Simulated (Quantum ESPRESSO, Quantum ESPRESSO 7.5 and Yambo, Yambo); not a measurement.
## HfS2 (P-3m1): one start, several treatments of the self-energy

Wanted: the gap of HfS2 (P-3m1) under several approximations.

Method: PBE and many-body steps on it, plane waves, in Quantum ESPRESSO 7.5 and Yambo 5.3.0.

**The experiments to reproduce.**

- Gap 1.96 eV: fundamental indirect gap, quoted from earlier experiment; bulk crystal (quoted in “Stress-Tuned Optical Transitions in Layered 1T-MX2 (M= Hf, Zr, Sn; X= S, Se) Crystals”, 2022, arxiv:2210.12074).

Most raw output is cut from this account.

### 1. Starting point

Symmetry: P-3m1, No. 164, trigonal system. Conventional cell: a = 3.635 Å, b = 3.635 Å, c = 5.850 Å, α = 90.00°, β = 90.00°, γ = 120.00°. Nearest to Hf lie 6 S at 2.55 Å. Nearest to S lie 3 Hf at 2.55 Å. Farther neighbours and most contacts between anions are not listed.

Geometry: measured lattice (from a paper); atoms relaxed with PBE; the structure entry is the Materials Project's. The runs that relaxed it are not among those shown. Spin-orbit coupling is left out unless a step names it.

### 2. Empty states on the mesh, 6×6×4 mesh, 291 bands

This step: Quantum ESPRESSO 7.5; DFT, PBE, plane waves, norm-conserving pseudopotentials.

The sums over transitions need many empty states on a uniform mesh; this step solves for them.

pw.in reads:

```
&control
  calculation = 'nscf'
  prefix = 'x'
  outdir = 'o'
  pseudo_dir = 'pseudo'
/
&system
  ibrav = 0
  nat = 3
  ntyp = 2
  ecutwfc = 50.0
  nbnd = 291
  force_symmorphic = .true.
/
&electrons
  conv_thr = 1e-9
  electron_maxstep = 80
  diago_full_acc = .true.
  diago_thr_init = 5e-6
/
ATOMIC_SPECIES
  Hf 178.49 Hf.upf
  S 32.06 S.upf
CELL_PARAMETERS angstrom
  3.6349998021 0.0000000459 0.0000000000
  -1.8174999408 3.1480021484 0.0000000000
  0.0000000000 0.0000000000 5.8500000000
ATOMIC_POSITIONS crystal
  Hf 0.0000000000 0.0000000000 0.0000000000
  S 0.6666666667 0.3333333333 0.7533873486
  S 0.3333333333 0.6666666667 0.2466126514
K_POINTS automatic
  6 6 4 0 0 0
```

The run is started by

```
$ OMP_NUM_THREADS=1 mpirun -n 4 pw.x -nk 4 -in pw.in > pw.out
```

Elapsed: 88 s, on 4 MPI ranks of Intel Xeon Platinum 8259CL at 2.50GHz (Skylake/Cascade Lake), shared host; peak memory 0.53 GiB; 5.9 min of CPU time.

Numbers from this step:

* gap: 1.024 eV
* k of the valence top: 0, 0, 0
* k of the conduction bottom: 0, -0.5, -0.5
* least direct gap: 1.903 eV
* k points computed: 24
* lowest point of the top converged band, above the valence top: 137.4986 eV

On this mesh the gap is 1.024 eV.

The density comes from a self-consistent run that is not shown.

### 3. Conversion and set-up

This step: Yambo 5.3.0; conversion and set-up on PBE, plane waves, norm-conserving pseudopotentials.

The states are converted to the many-body program's format and the q mesh is built.

The run is started by

```
$ (cd o/x.save; p2y > p2y.log; mv SAVE ../..); yambo > setup.log
```

### 4. G0W0, Godby-Needs plasmon pole

G0W0 replaces the xc potential by the self-energy, built once from these orbitals. Only a window of levels is corrected, while the sums run over the empty bands that the input names.

This step: G0W0 on PBE, plane waves, norm-conserving pseudopotentials.

gw2.in reads:

```
HF_and_locXC
gw0
dyson
ppa
em1d
rim_cut
RandQpts= 1000000
RandGvec= 1 RL
EXXRLvcs= 50 Ry
VXCRLvcs= 200 Ry
Chimod= "HARTREE"
% BndsRnXp
 1 | 125 |
%
NGsBlkXp= 10 Ry
% LongDrXp
 1 | 1 | 1 |
%
% GbndRnge
 1 | 125 |
%
DysSolver= "n"
ExtendOut
PPAPntXp= 27.21138 eV
% QPkrange
 1 | 1 | 11 | 14 |
 12 | 12 | 11 | 14 |
 8 | 8 | 11 | 14 |
%
```

The run is started by

```
$ OMP_NUM_THREADS=1 mpirun -n 4 yambo -F gw2.in -J gw2 -C gw2 > gw2.log
```

Numbers from this step:

```
G0W0 gap on the points computed              : 2.135 eV
starting gap on the mesh                     : 1.024 eV
k of the valence top                         : 0, 0, 0
k of the conduction bottom                   : 0, -0.5, -0.5
least direct G0W0 gap on the computed points : 3.061 eV
Z at the valence top                         : 0.7800
Z at the conduction bottom                   : 0.8000
```

The gap on the mesh goes from 1.02 eV to 2.14 eV, a correction of +1.11 eV.

### 5. One-shot COHSEX

This step: one-shot COHSEX on PBE, plane waves, norm-conserving pseudopotentials.

gw4.in reads:

```
HF_and_locXC
gw0
dyson
cohsex
em1s
rim_cut
RandQpts= 1000000
RandGvec= 1 RL
EXXRLvcs= 50 Ry
VXCRLvcs= 200 Ry
Chimod= "HARTREE"
% BndsRnXs
 1 | 125 |
%
NGsBlkXs= 10 Ry
% LongDrXs
 1 | 1 | 1 |
%
% GbndRnge
 1 | 125 |
%
DysSolver= "n"
ExtendOut
% QPkrange
 1 | 1 | 11 | 14 |
 12 | 12 | 11 | 14 |
 8 | 8 | 11 | 14 |
%
```

The run is started by

```
$ OMP_NUM_THREADS=1 mpirun -n 4 yambo -F gw4.in -J gw4 -C gw4 > gw4.log
```

This step gave:

| Item | Value |
| --- | --- |
| quasiparticle gap on the points computed | 2.768 eV |
| starting gap on the mesh | 1.024 eV |
| k of the valence top | 0, 0, 0 |
| k of the conduction bottom | 0, -0.5, -0.5 |
| least direct quasiparticle gap on the computed points | 3.702 eV |
| Z at the valence top | 1 |
| Z at the conduction bottom | 1 |

Against G0W0 in Yambo (6×6×4 mesh, 125 bands, screening to 136.1 eV, Godby-Needs plasmon pole), the gap moves by +0.633 eV.

### 6. One-shot Hartree-Fock

This step: one-shot Hartree-Fock on PBE, plane waves, norm-conserving pseudopotentials.

gw5.in reads:

```
HF_and_locXC
rim_cut
RandQpts= 1000000
RandGvec= 1 RL
EXXRLvcs= 50 Ry
VXCRLvcs= 200 Ry
% QPkrange
 1 | 1 | 11 | 14 |
 12 | 12 | 11 | 14 |
 8 | 8 | 11 | 14 |
%
```

The run is started by

```
$ OMP_NUM_THREADS=1 mpirun -n 4 yambo -F gw5.in -J gw5 -C gw5 > gw5.log
```

Numbers from this step:

```
quasiparticle gap on the mesh                         : 7.924 eV
starting gap on the mesh                              : 1.024 eV
k of the valence top                                  : 0, 0, 0
k of the conduction bottom                            : 0, -0.5, -0.5
least direct quasiparticle gap on the computed points : 9.203 eV
```

Against G0W0 in Yambo (6×6×4 mesh, 125 bands, screening to 136.1 eV, Godby-Needs plasmon pole), the gap moves by +5.789 eV.

### 7. Side by side

```
                           run   mesh  bands  screening cutoff (eV)  DFT gap (eV)  gap on the mesh (eV)  direct (eV)
G0W0, Godby-Needs plasmon pole  6×6×4    125                  136.1         1.024                 2.135        3.061
               one-shot COHSEX  6×6×4    125                  136.1         1.024                 2.768        3.702
         one-shot Hartree-Fock  6×6×4      -                      -         1.024                 7.924        9.203
```

### 8. Summary of results

| Quantity | Value |
| --- | --- |
| G0W0, Godby-Needs plasmon pole | 2.135 eV |
| one-shot COHSEX | 2.768 eV |
| one-shot Hartree-Fock | 7.924 eV |
| known limits | not at the basis limit; no spin-orbit coupling |

One-shot COHSEX: +0.633 eV against G0W0, Godby-Needs plasmon pole. One-shot Hartree-Fock: +5.789 eV against G0W0, Godby-Needs plasmon pole. Bare exchange alone opens the gap to 7.92 eV; against G0W0, correlation takes back 5.79 eV. Static COHSEX lies above G0W0: it lacks the factor Z and overstates the Coulomb hole of the filled states. Against experiment, by G0W0, Godby-Needs plasmon pole: the gap of 2.14 eV lies +0.18 eV from the measured 1.96 eV (indirect, quoted 2022). These are gaps on the mesh, at modest bands and cutoff. The calculation has static nuclei and no excitons; a measured gap holds zero-point and thermal motion, which mostly lowers it. Bands and cutoff are finite, so the gap is not at the basis limit. The miss can reach some tenths of an eV and take either sign; the mesh is an error of its own. The many-body steps are scalar-relativistic: spin-orbit coupling is not in them.

[Paths, hosts, dates, memory and timing lines, banners, echoed tables and standing remarks are left out of the program output.]

[Logs are printed without paths, hosts, clocks, repeated set-up lines and the standing remarks that a program may print on its own settings, such as how far it seeks lower states.]

[Runs of the session that timed out or met a known fault of the program may be left out.]

[Hosts, paths, dates, database ids (printed as entryN), source tags and the programs' standing remarks are cut or masked in the printed files.]
